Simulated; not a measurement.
# O_i (void) in SiC (P6_3mc), charge 0

How does the lattice of SiC (P6_3mc) respond to O_i (void) at charge 0, and which states lie at the filling edge? The model is a cell of 108 host atoms with 1 O put in.

Method: plane-wave PAW DFT, r2SCAN; relaxation and single points of a defect supercell.

## 1. Set-up

The cell holds 109 atoms: 54 Si, 54 C and 1 O. Its edges and angles: a = 9.236 Å, b = 9.236 Å, c = 15.108 Å, α = 90.0°, β = 90.0°, γ = 120.0°. It derives from SiC (space group P6_3mc). Nearest the centre at fractional (0.111, 0.222, 0.437): O109 at 0.00 Å, Si5 at 2.01 Å, Si53 at 2.01 Å, Si17 at 2.01 Å, C8 at 2.01 Å, C56 at 2.01 Å, C20 at 2.01 Å, Si74 at 2.37 Å.

Known beforehand: the electronic dielectric constant, (7.09, 7.09, 7.35), and the static one, (10.43, 10.43, 10.95), computed on the host (DFPT, PBEsol, on the r2SCAN cell), and a cell off the functional's own equilibrium shifts the ionic part.

The cell's shortest repeat is 9.2 Å.

## 2. Relaxation, r2SCAN

Each atom starts 0.05 Å or so off its site in a random direction: a symmetric start keeps its symmetry, and would miss off-centre moves and Jahn–Teller distortions. Forces are taken at one point at (¼, ¼, ¼).

File q0.relax/input.yaml:

```yaml
crystal:
  lattice:
    - [9.23599493, 0.0, 0.0]
    - [-4.61799746, 7.99860624, 0.0]
    - [0.0, 0.0, 15.1078644]
  atoms:
    - { symbol: Si, position: [0.11111111, 0.22222222, 0.8329854] }
    - { symbol: Si, position: [0.22222222, 0.11111111, 0.3329854] }
    - { symbol: Si, position: [0.22222222, 0.11111111, 0.66650102] }
    - { symbol: Si, position: [0.11111111, 0.22222222, 0.16650102] }
    - { symbol: Si, position: [0.0, 0.0, 0.49972248] }
[... 2 atom lines left out ...]
    - { symbol: C, position: [0.0, 0.0, 0.37436694] }
    - { symbol: C, position: [0.11111111, 0.22222222, 0.70799668] }
    - { symbol: C, position: [0.22222222, 0.11111111, 0.20799668] }
    - { symbol: C, position: [0.22222222, 0.11111111, 0.54152848] }
[... 2 atom lines left out ...]
    - { symbol: Si, position: [0.22222222, 0.44444444, 0.3329854] }
    - { symbol: Si, position: [0.22222222, 0.44444444, 0.66650102] }
[... 1 atom line left out ...]
    - { symbol: Si, position: [0.0, 0.33333333, 0.49972248] }
[... 2 atom lines left out ...]
    - { symbol: C, position: [0.0, 0.33333333, 0.37436694] }
[... 1 atom line left out ...]
    - { symbol: C, position: [0.22222222, 0.44444444, 0.20799668] }
    - { symbol: C, position: [0.22222222, 0.44444444, 0.54152848] }
[... 2 atom lines left out ...]
    - { symbol: Si, position: [0.22222222, 0.77777778, 0.3329854] }
[... 2 atom lines left out ...]
    - { symbol: Si, position: [0.0, 0.66666667, 0.49972248] }
[... 2 atom lines left out ...]
    - { symbol: C, position: [0.0, 0.66666667, 0.37436694] }
[... 2 atom lines left out ...]
    - { symbol: C, position: [0.22222222, 0.77777778, 0.54152848] }
[... 2 atom lines left out ...]
    - { symbol: Si, position: [0.55555556, 0.11111111, 0.3329854] }
[... 2 atom lines left out ...]
    - { symbol: Si, position: [0.33333333, 0.0, 0.49972248] }
[... 2 atom lines left out ...]
    - { symbol: C, position: [0.33333333, 0.0, 0.37436694] }
[... 2 atom lines left out ...]
    - { symbol: C, position: [0.55555556, 0.11111111, 0.54152848] }
[... 2 atom lines left out ...]
    - { symbol: Si, position: [0.55555556, 0.44444444, 0.3329854] }
[... 2 atom lines left out ...]
    - { symbol: Si, position: [0.33333333, 0.33333333, 0.49972248] }
[... 2 atom lines left out ...]
    - { symbol: C, position: [0.33333333, 0.33333333, 0.37436694] }
[... 2 atom lines left out ...]
    - { symbol: C, position: [0.55555556, 0.44444444, 0.54152848] }
[... 2 atom lines left out ...]
    - { symbol: Si, position: [0.55555556, 0.77777778, 0.3329854] }
[... 2 atom lines left out ...]
    - { symbol: Si, position: [0.33333333, 0.66666667, 0.49972248] }
[... 2 atom lines left out ...]
    - { symbol: C, position: [0.33333333, 0.66666667, 0.37436694] }
[... 2 atom lines left out ...]
    - { symbol: C, position: [0.55555556, 0.77777778, 0.54152848] }
[... 2 atom lines left out ...]
    - { symbol: Si, position: [0.88888889, 0.11111111, 0.3329854] }
    - { symbol: Si, position: [0.88888889, 0.11111111, 0.66650102] }
[... 1 atom line left out ...]
    - { symbol: Si, position: [0.66666667, 0.0, 0.49972248] }
[... 2 atom lines left out ...]
    - { symbol: C, position: [0.66666667, 0.0, 0.37436694] }
[... 1 atom line left out ...]
    - { symbol: C, position: [0.88888889, 0.11111111, 0.20799668] }
    - { symbol: C, position: [0.88888889, 0.11111111, 0.54152848] }
[... 2 atom lines left out ...]
    - { symbol: Si, position: [0.88888889, 0.44444444, 0.3329854] }
[... 2 atom lines left out ...]
    - { symbol: Si, position: [0.66666667, 0.33333333, 0.49972248] }
[... 2 atom lines left out ...]
    - { symbol: C, position: [0.66666667, 0.33333333, 0.37436694] }
[... 2 atom lines left out ...]
    - { symbol: C, position: [0.88888889, 0.44444444, 0.54152848] }
[... 2 atom lines left out ...]
    - { symbol: Si, position: [0.88888889, 0.77777778, 0.3329854] }
[... 2 atom lines left out ...]
    - { symbol: Si, position: [0.66666667, 0.66666667, 0.49972248] }
[... 2 atom lines left out ...]
    - { symbol: C, position: [0.66666667, 0.66666667, 0.37436694] }
[... 2 atom lines left out ...]
    - { symbol: C, position: [0.88888889, 0.77777778, 0.54152848] }
[... 1 atom line left out ...]
    - { symbol: O, position: [0.111111, 0.222222, 0.437048] }
  host:
    repeats: [3, 3, 1]
    atoms:
      - { symbol: Si, position: [0.33333333, 0.66666667, 0.8329854] }
      - { symbol: Si, position: [0.66666667, 0.33333333, 0.3329854] }
      # ... 10 more atoms of the perfect host
basis:
  ecutwfc: 500
  xc_grid: 2
hamiltonian:
  xc: r2scan
  pseudopotentials: { kind: paw, paw: { folder: soft_1 } }
kpoints:
  mp_grid: { grid: [1, 1, 1], shift: [0.25, 0.25, 0.25] }
scf:
  occupations: { method: fixed }
  max_iter: 100
output:
  forces: true
  charged_corrections:
    epsilon: [7.09, 7.09, 7.35]
    static_epsilon: [10.43, 10.43, 10.95]
    defect_position: [0.111111, 0.222222, 0.437048]
relax:
  f_tol: 0.02
  max_steps: 80
  random_displacement: { amplitude: 0.05, seed: 5131 }
checkpoint:
  write: "../q0.relax.run"
  compress: false
  write_wavefunctions: true
  write_every: 100000
```

Run with:

```console
dft run input.yaml --threads 4 --pin off --max-ram 15073MiB --backend cpu --events-out ev --progress --plain --runs-dir out
```

Numbers of over 12 decimals in the logs are rounded to 6 here.

What it wrote:

```text
[... repeated set-up lines and file paths are left out, and long positions are rounded to six places ...]
Engine: dft, aarch64-unknown-linux-gnu
Pseudopotentials: kind: paw
Pseudopotential: Si, paw, valence charge 4, recommended cutoff 500 eV (meta_gga), soft_1/Si.paw
Pseudopotential: C, paw, valence charge 4, recommended cutoff 500 eV (meta_gga), soft_1/C.paw
Pseudopotential: O, paw, valence charge 6, recommended cutoff 500 eV (meta_gga), soft_1/O.paw
Functional definition: r2SCAN
  parameter k0 = 0.174
  parameter k1 = 0.065
  parameter a1 = 4.9479
  exchange = r2scan_x(k0 = k0, k1 = k1, a1 = a1)
  correlation = r2scan_c
Crystal: 109 atoms, lattice volume = 1116.095 Å³
Basis set: ecut = 500 eV, 28399 PW (Γ), exchange–correlation on 144×144×240 points (8 copies of the dense FFT grid, shifted against one another)
Bands: 328, of which v1, the nominal top of the filled ones, is band 219 counted from 1 (218 counted from 0)
Symmetry: 1 space group operations
k-points: 1
Non-local potential: Si, projectors of the file, l = 0: 2, l = 1: 2, l = 2: 1
Non-local potential: C, projectors of the file, l = 0: 2, l = 1: 2, l = 2: 1
Non-local potential: O, projectors of the file, l = 0: 2, l = 1: 2, l = 2: 1
PAW form: soft (Blöchl's): semilocal exchange-correlation on the pseudo side does not see the compensation charge
PAW frozen core: Si, regenerated for the run's functional (the file was generated under x = pbe(κ = 0.804, μ = 0.219515), c = pbe(β = 0.066725))
PAW frozen core: C, regenerated for the run's functional (the file was generated under x = pbe(κ = 0.804, μ = 0.219515), c = pbe(β = 0.066725))
PAW frozen core: O, regenerated for the run's functional (the file was generated under x = pbe(κ = 0.804, μ = 0.219515), c = pbe(β = 0.066725))
PAW one-centre angular grid: Si, 302 points (default); XC on 160 Gauss nodes
PAW one-centre angular grid: C, 302 points (default); XC on 219 of its mesh's 2255 points in the sphere
PAW one-centre angular grid: O, 302 points (default); XC on 160 Gauss nodes
Initial density: superposition of atomic densities (chi_scale 0.1, normalization cell, long waves kept (reshape's long-wave potential 0.69 eV rms))
Initial wavefunctions: pseudopotential atomic-orbital guess
Functional: x = r2scan, c = r2scan; τ floored in thin density (d = 2e-4 eV/Å³)
SCF iter   1: F=—  HF=-48759.277438 eV  |F-HF|=—  |Δ(HF+E_count)|=         —  Δρ=1.50e-1  dr2=3.99e2  dr2_τ=3.04e1  ethr=3.10e-3  ⟨swp⟩=5.0  Hψ=1119  notcnv=0  defer=106
preconditioner: auto → Resta (q_TF=auto, 2.334 Å⁻¹)  ε∞=3.9  [insulator: Δε(μ)=0.184 eV  Ē_g=13.594 eV  n_scr=244 (ndim 8)  ℏωp=23.3 eV  f_vac=0.000  ε∞_Penn≈3.9]
SCF iter   2: F=—  HF=-48710.379958 eV  |F-HF|=—  |Δ(HF+E_count)|=    4.89e1  Δρ=9.16e-2  dr2=1.25e2  dr2_τ=1.22e1  ethr=3.10e-3  ⟨swp⟩=4.0  Hψ=1010  notcnv=0  defer=107
SCF iter   3: F=—  HF=-48691.243038 eV  |F-HF|=—  |Δ(HF+E_count)|=    1.91e1  Δρ=3.51e-2  dr2=1.26e1  dr2_τ=1.07e0  ethr=3.10e-3  ⟨swp⟩=5.0  Hψ=792  notcnv=0  defer=106
SCF iter   4: F=—  HF=-48692.765754 eV  |F-HF|=—  |Δ(HF+E_count)|=    1.52e0  Δρ=2.59e-2  dr2=7.19e0  dr2_τ=4.17e-1  ethr=2.89e-3  ⟨swp⟩=3.0  Hψ=564  notcnv=0  defer=106
SCF iter   5: F=—  HF=-48692.409017 eV  |F-HF|=—  |Δ(HF+E_count)|=   3.57e-1  Δρ=1.37e-2  dr2=1.90e0  dr2_τ=1.37e-1  ethr=1.64e-3  ⟨swp⟩=3.0  Hψ=450  notcnv=0  defer=106
SCF iter   6: F=—  HF=-48692.312600 eV  |F-HF|=—  |Δ(HF+E_count)|=   9.64e-2  Δρ=5.53e-3  dr2=3.16e-1  dr2_τ=1.57e-2  ethr=4.33e-4  ⟨swp⟩=3.0  Hψ=558  notcnv=0  defer=107
SCF iter   7: F=—  HF=-48692.294691 eV  |F-HF|=—  |Δ(HF+E_count)|=   1.79e-2  Δρ=1.71e-3  dr2=2.27e-2  dr2_τ=2.18e-3  ethr=7.22e-5  ⟨swp⟩=3.0  Hψ=448  notcnv=0  defer=107
SCF iter   8: F=—  HF=-48692.294521 eV  |F-HF|=—  |Δ(HF+E_count)|=   1.70e-4  Δρ=8.20e-4  dr2=5.93e-3  dr2_τ=3.65e-4  ethr=5.19e-6  ⟨swp⟩=3.0  Hψ=447  notcnv=0  defer=107
SCF iter   9: F=—  HF=-48692.294357 eV  |F-HF|=—  |Δ(HF+E_count)|=   1.64e-4  Δρ=5.50e-4  dr2=2.99e-3  dr2_τ=1.41e-4  ethr=1.35e-6  ⟨swp⟩=2.0  Hψ=548  notcnv=0  defer=107
SCF iter  10: F=—  HF=-48692.294331 eV  |F-HF|=—  |Δ(HF+E_count)|=   2.59e-5  Δρ=1.57e-4  dr2=2.27e-4  dr2_τ=3.98e-5  ethr=6.83e-7  ⟨swp⟩=2.0  Hψ=444  notcnv=0  defer=107
SCF iter  11: F=—  HF=-48692.294350 eV  |F-HF|=—  |Δ(HF+E_count)|=   1.86e-5  Δρ=1.15e-4  dr2=1.38e-4  dr2_τ=2.52e-6  ethr=5.17e-8  ⟨swp⟩=2.0  Hψ=444  notcnv=0  defer=107
SCF iter  12: F=—  HF=-48692.294354 eV  |F-HF|=—  |Δ(HF+E_count)|=   4.12e-6  Δρ=8.17e-5  dr2=6.90e-5  dr2_τ=3.22e-6  ethr=3.14e-8  ⟨swp⟩=2.0  Hψ=444  notcnv=0  defer=107
SCF iter  13: F=—  HF=-48692.294352 eV  |F-HF|=—  |Δ(HF+E_count)|=   1.48e-6  Δρ=4.95e-5  dr2=2.61e-5  dr2_τ=3.79e-7  ethr=1.58e-8  ⟨swp⟩=1.0  Hψ=225  notcnv=0  defer=107
SCF iter  14: F=-48692.294350 eV  HF=-48692.294351 eV  |F-HF|=8.15e-7  |Δ(HF+E_count)|=   9.43e-7  Δρ=1.09e-5  dr2=1.16e-6  dr2_τ=3.14e-8  ethr=2.28e-9  ⟨swp⟩=4.0  Hψ=772  notcnv=0
SCF 1 converged in 14 iterations: F = -48692.294350 eV  dr2 = 1.16e-6
  greatest PAW one-centre occupation: 0.905 electrons in one spin orbital (limit 2), on the O atom at site 108 (counted from 0), in its partial waves of l = 0
relax step   1: F+E_penalty+E_count = -48692.29435043 eV  Δ(F+E_penalty+E_count) = +0.000e0 eV  max|allowed force component| = 2.433e0 eV/Å  Δτ_max = 0.0000 Å  (14 SCF iters, dr2 threshold 1.00e-5 eV, accepted)
[... the SCF cycles and remarks between the steps are left out from here to the last step ...]
relax step   2: F+E_penalty+E_count = -48695.50967753 eV  Δ(F+E_penalty+E_count) = -3.215e0 eV  max|allowed force component| = 2.175e0 eV/Å  Δτ_max = 0.1015 Å  (7 SCF iters, dr2 threshold 1.00e-4 eV, accepted)
relax step   3: F+E_penalty+E_count = -48697.22895271 eV  Δ(F+E_penalty+E_count) = -1.719e0 eV  max|allowed force component| = 2.376e0 eV/Å  Δτ_max = 0.2000 Å  (6 SCF iters, dr2 threshold 1.00e-4 eV, accepted)
relax step   4: F+E_penalty+E_count = -48697.85608180 eV  Δ(F+E_penalty+E_count) = -6.271e-1 eV  max|allowed force component| = 2.015e0 eV/Å  Δτ_max = 0.1383 Å  (6 SCF iters, dr2 threshold 1.00e-4 eV, accepted)
relax step   5: F+E_penalty+E_count = -48698.66144798 eV  Δ(F+E_penalty+E_count) = -8.054e-1 eV  max|allowed force component| = 2.274e0 eV/Å  Δτ_max = 0.2000 Å  (6 SCF iters, dr2 threshold 1.00e-4 eV, accepted)
relax step   6: F+E_penalty+E_count = -48699.49997771 eV  Δ(F+E_penalty+E_count) = -8.385e-1 eV  max|allowed force component| = 2.298e0 eV/Å  Δτ_max = 0.1948 Å  (6 SCF iters, dr2 threshold 1.00e-4 eV, accepted)
relax step   7: F+E_penalty+E_count = -48700.18940240 eV  Δ(F+E_penalty+E_count) = -6.894e-1 eV  max|allowed force component| = 1.828e0 eV/Å  Δτ_max = 0.1926 Å  (6 SCF iters, dr2 threshold 1.00e-4 eV, accepted)
relax step   8: F+E_penalty+E_count = -48700.62793581 eV  Δ(F+E_penalty+E_count) = -4.385e-1 eV  max|allowed force component| = 9.931e-1 eV/Å  Δτ_max = 0.2000 Å  (6 SCF iters, dr2 threshold 1.00e-4 eV, accepted)
relax step   9: F+E_penalty+E_count = -48700.80661899 eV  Δ(F+E_penalty+E_count) = -1.787e-1 eV  max|allowed force component| = 6.749e-1 eV/Å  Δτ_max = 0.2000 Å  (6 SCF iters, dr2 threshold 1.00e-4 eV, accepted)
relax step  10: F+E_penalty+E_count = -48700.86899309 eV  Δ(F+E_penalty+E_count) = -6.237e-2 eV  max|allowed force component| = 1.658e0 eV/Å  Δτ_max = 0.2000 Å  (6 SCF iters, dr2 threshold 1.00e-4 eV, accepted)
relax step  11: F+E_penalty+E_count = -48700.90809636 eV  Δ(F+E_penalty+E_count) = -3.910e-2 eV  max|allowed force component| = 1.796e0 eV/Å  Δτ_max = 0.1951 Å  (5 SCF iters, dr2 threshold 1.00e-4 eV, accepted)
relax step  12: F+E_penalty+E_count = -48700.88972200 eV  Δ(F+E_penalty+E_count) = +1.837e-2 eV  max|allowed force component| = 1.126e0 eV/Å  Δτ_max = 0.1166 Å  (5 SCF iters, dr2 threshold 1.00e-4 eV, rejected (line search))
relax step  13: F+E_penalty+E_count = -48700.96333836 eV  Δ(F+E_penalty+E_count) = -5.524e-2 eV  max|allowed force component| = 4.755e-1 eV/Å  Δτ_max = 0.0567 Å  (7 SCF iters, accepted)
relax step  14: F+E_penalty+E_count = -48700.96888984 eV  Δ(F+E_penalty+E_count) = -5.551e-3 eV  max|allowed force component| = 8.441e-2 eV/Å  Δτ_max = 0.0219 Å  (4 SCF iters, dr2 threshold 1.59e-5 eV, accepted)
relax step  15: F+E_penalty+E_count = -48700.96990246 eV  Δ(F+E_penalty+E_count) = -1.013e-3 eV  max|allowed force component| = 2.809e-2 eV/Å  Δτ_max = 0.0089 Å  (5 SCF iters, dr2 threshold 4.45e-7 eV, accepted)
SCF iter   1: F=—  HF=-48700.970567 eV  |F-HF|=—  |Δ(HF+E_count)|=         —  Δρ=3.25e-4  dr2=1.11e-3  dr2_τ=2.05e-3  ethr=2.70e-6  ⟨swp⟩=5.0  Hψ=626  notcnv=0  defer=107
SCF iter   2: F=—  HF=-48700.970623 eV  |F-HF|=—  |Δ(HF+E_count)|=   5.65e-5  Δρ=1.85e-4  dr2=3.28e-4  dr2_τ=2.58e-6  ethr=2.54e-7  ⟨swp⟩=2.0  Hψ=555  notcnv=0  defer=107
SCF iter   3: F=—  HF=-48700.970578 eV  |F-HF|=—  |Δ(HF+E_count)|=   4.53e-5  Δρ=2.90e-5  dr2=5.18e-6  dr2_τ=8.89e-7  ethr=7.50e-8  ⟨swp⟩=2.0  Hψ=443  notcnv=0  defer=107
SCF iter   4: F=—  HF=-48700.970106 eV  |F-HF|=—  |Δ(HF+E_count)|=   4.71e-4  Δρ=1.16e-5  dr2=8.35e-7  dr2_τ=8.19e-8  ethr=1.18e-9  ⟨swp⟩=3.0  Hψ=444  notcnv=0  defer=104
SCF iter   5: F=—  HF=-48700.970107 eV  |F-HF|=—  |Δ(HF+E_count)|=   3.37e-7  Δρ=4.83e-6  dr2=1.80e-7  dr2_τ=2.27e-8  ethr=1.91e-10  ⟨swp⟩=3.0  Hψ=444  notcnv=0  defer=104
SCF iter   6: F=-48700.970107 eV  HF=-48700.970107 eV  |F-HF|=9.31e-10  |Δ(HF+E_count)|=   6.28e-9  Δρ=7.84e-7  dr2=4.60e-9  dr2_τ=2.93e-10  ethr=2.28e-11  ⟨swp⟩=5.0  Hψ=1153  notcnv=0
SCF 16 converged in 6 iterations: F = -48700.970107 eV  dr2 = 4.60e-9
relax step  16: F+E_penalty+E_count = -48700.97010682 eV  Δ(F+E_penalty+E_count) = -2.044e-4 eV  max|allowed force component| = 1.948e-2 eV/Å  Δτ_max = 0.0046 Å  (6 SCF iters, accepted)
NSCF: frozen V_eff on 1 k-points
the band table was solved once a step of the walk had ended and its energy, with any forces and stress, was formed, with the checks that follow a solve (1731 applications of the Hamiltonian). They found nothing against the state; [...]
iter 1 solved again at ethr=1.05e-12 eV; its pass at ethr=3.10e-3 eV (dr2=4.60e-9 eV) is discarded
SCF iter   1: F=—  HF=-48700.970107 eV  |F-HF|=—  |Δ(HF+E_count)|=         —  Δρ=7.84e-7  dr2=4.60e-9  dr2_τ=2.93e-10  ethr=1.05e-12  ⟨swp⟩=2.0  Hψ=1067  notcnv=0
SCF iter   2: F=-48700.970107 eV  HF=-48700.970107 eV  |F-HF|=8.29e-10  |Δ(HF+E_count)|=  8.95e-10  Δρ=4.25e-7  dr2=1.37e-9  dr2_τ=3.85e-11  ethr=1.05e-12  ⟨swp⟩=3.0  Hψ=715  notcnv=0
SCF 17 converged in 2 iterations: F = -48700.970107 eV  dr2 = 1.37e-9
NSCF: frozen V_eff on 1 k-points
the band table was solved once a step of the walk had ended and its energy, with any forces and stress, was formed, with the checks that follow a solve (1062 applications of the Hamiltonian). They found nothing against the state; [...]
SCF converged after 2 iterations
Free energy (F): -48700.970107 eV
Harris-Foulkes:  -48700.970107 eV  (|F-HF|=8.29e-10)
Internal energy: -48700.970107 eV  (E = F + TS)
E sigma→0 (E₀):  -48700.970107 eV
Fermi energy:    9.258961 eV
--- Per-component energies (eV) ---
  E_band       = 1379.434673
  E_kinetic    = 7404.008679
  E_local      = -5651.702264  (includes V_loc(G=0)·N_el)
  E_nonlocal   = 2435.835395
  E_hartree    = 1957.520649
  E_xc         = -5555.831504
  E_vxc        = -6474.154103  (∫ρ·V_xc dr)
  E_paw        = -33641.588137  (= ΣΔE_a)
  E_vpaw       = -552.599621  (= ΣTr[D̂ρ^β])
  E_aug_tail   = 0.001088  (compensation charges beyond the density's cutoff)
  E_vtau       = 303.004164  (kinetic-family band-sum trace: ∫τ·v_τ [+ j·A + Jᵃ·Aᵃ] dr)
  E_ewald      = -15643.716894
  E_core_change = -5.497118  (= ΣΔE_core)
  E_smearing   = -0.000000  (= −TS)
  E_closure    = -0.000000  (closes the sum)
  Σ components = -48700.970107   (vs F -48700.970107, Δ=0.00e0)
--- Forces (eV/Å), atoms counted from 1 ---
  atom   1  Si    -0.00587244    -0.00809525     0.00049531
  atom   2  Si    -0.00428891    -0.00216500    -0.00119983
  [... 2 atoms left out ...]
  atom   5  Si    -0.00117481    -0.00263734    -0.00280740
  [... 2 atoms left out ...]
  atom   8  C     -0.00174488     0.00116189     0.00739272
  [... 5 atoms left out ...]
  atom  14  Si     0.00050773     0.00031651    -0.00068748
  [... 2 atoms left out ...]
  atom  17  Si    -0.00314834    -0.00277389    -0.00213557
  [... 2 atoms left out ...]
  atom  20  C     -0.00179065    -0.00520151    -0.00038585
  [... 32 atoms left out ...]
  atom  53  Si    -0.00680650    -0.00167554    -0.00103341
  [... 2 atoms left out ...]
  atom  56  C      0.00005730    -0.00186478    -0.00068081
  [... 17 atoms left out ...]
  atom  74  Si     0.00657179    -0.00241520     0.00163773
  [... 34 atoms left out ...]
  atom 109  O     -0.00083887    -0.00160237    -0.00558993
  max |Σ_I F_I| component: 5.37e-2 eV/Å
--- Band table (eV) ---
  k-point 0: bands = ["-13.4229", "-6.3773", "-6.0980", "-5.9148", [... 320 left out ...] "18.1969", "18.2456", "18.2763", "18.2966"]
--- Relaxed structure (16 steps of the walk, 15 accepted, 0 SCFs on fresh bases) ---
  F+E_penalty+E_count = -48700.97010682 eV   max|allowed force component| = 1.948e-2 eV/Å
  atoms:
    - { symbol: Si, position: [0.112783, 0.224455, 0.834419] }
    - { symbol: Si, position: [0.232575, 0.115430, 0.325221] }
    [... 2 atoms left out ...]
    - { symbol: Si, position: [-0.002316, 0.005353, 0.527491] }
    [... 2 atoms left out ...]
    - { symbol: C, position: [0.004866, -0.001827, 0.343385] }
    [... 5 atoms left out ...]
    - { symbol: Si, position: [0.222032, 0.444759, 0.332900] }
    [... 2 atoms left out ...]
    - { symbol: Si, position: [-0.001394, 0.333173, 0.500975] }
    [... 2 atoms left out ...]
    - { symbol: C, position: [-0.000764, 0.332375, 0.373913] }
    [... 32 atoms left out ...]
    - { symbol: Si, position: [0.332889, 0.334157, 0.499868] }
    [... 2 atoms left out ...]
    - { symbol: C, position: [0.333203, 0.333028, 0.373899] }
    [... 17 atoms left out ...]
    - { symbol: Si, position: [0.889207, 0.113756, 0.324775] }
    [... 34 atoms left out ...]
    - { symbol: O, position: [-0.033054, 0.036325, 0.427478] }
```

Wall time 9.2 min (4 threads of Arm Neoverse V1, shared host); peak memory 3 GiB; 36 min of CPU time.

Relaxation path:

```tsv
step	energy less that of the first step (eV)	largest force component (eV/Å)
1	0.0000	2.4333
2	-3.2153	2.1746
3	-4.9346	2.3761
4	-5.5617	2.0149
5	-6.3671	2.2741
6	-7.2056	2.2984
7	-7.8951	1.8275
8	-8.3336	0.9931
9	-8.5123	0.6749
10	-8.5746	1.6584
11	-8.6137	1.7956
12	-8.5954	1.1258
13	-8.6690	0.4755
14	-8.6745	0.0844
15	-8.6756	0.0281
16	-8.6758	0.0195
```

Relaxation step 12 was tried and not accepted.

The atoms that moved most (Å, from the sites as typed, ahead of the random displacement, the mean shift of all atoms taken out):

```tsv
atom	dx	dy	dz	length
O109	-0.469	-1.488	-0.141	1.566
C8	0.057	-0.015	-0.465	0.468
Si5	-0.042	0.042	0.423	0.427
C83	-0.077	0.061	0.196	0.219
Si2	0.079	0.034	-0.114	0.143
Si75	-0.047	0.044	0.124	0.140
Si98	0.025	-0.060	-0.114	0.131
Si74	-0.006	0.021	-0.121	0.122
```

The largest force component ends at 0.0195 eV/Å, within the tolerance of 0.02 eV/Å. The energy fell by 8.68 eV, counted from the randomly displaced start.

Neighbours of O109 at the end:

```tsv
atom	distance (Å)
C8	1.409
Si5	1.590
Si74	1.987
C83	2.328
Si2	2.673
Si98	2.675
C20	2.721
C80	2.723
C11	2.781
C107	2.782
```

Among the bonds that opened: C8–Si5 1.89 to 2.78 Å.

Among the atoms that came to bonding distance: Si5–O109 1.59 Å (from 2.01); C8–O109 1.41 Å (from 2.01).

(Continued in part 2 of 2.)

[Logs are printed without paths, hosts, clocks, repeated set-up lines and the standing remarks that a program may print on its own settings, such as how far it seeks lower states.]

[Hosts, paths, dates, database ids (printed as entryN), source tags and the programs' standing remarks are cut or masked in the printed files.]

[A defect's name tells the site on which it was built; relaxed atoms can leave that site.]

[For some hosts the program warned that the k-mesh of the response run may be too coarse for force constants and the static dielectric constant; such warnings are not shown here.]
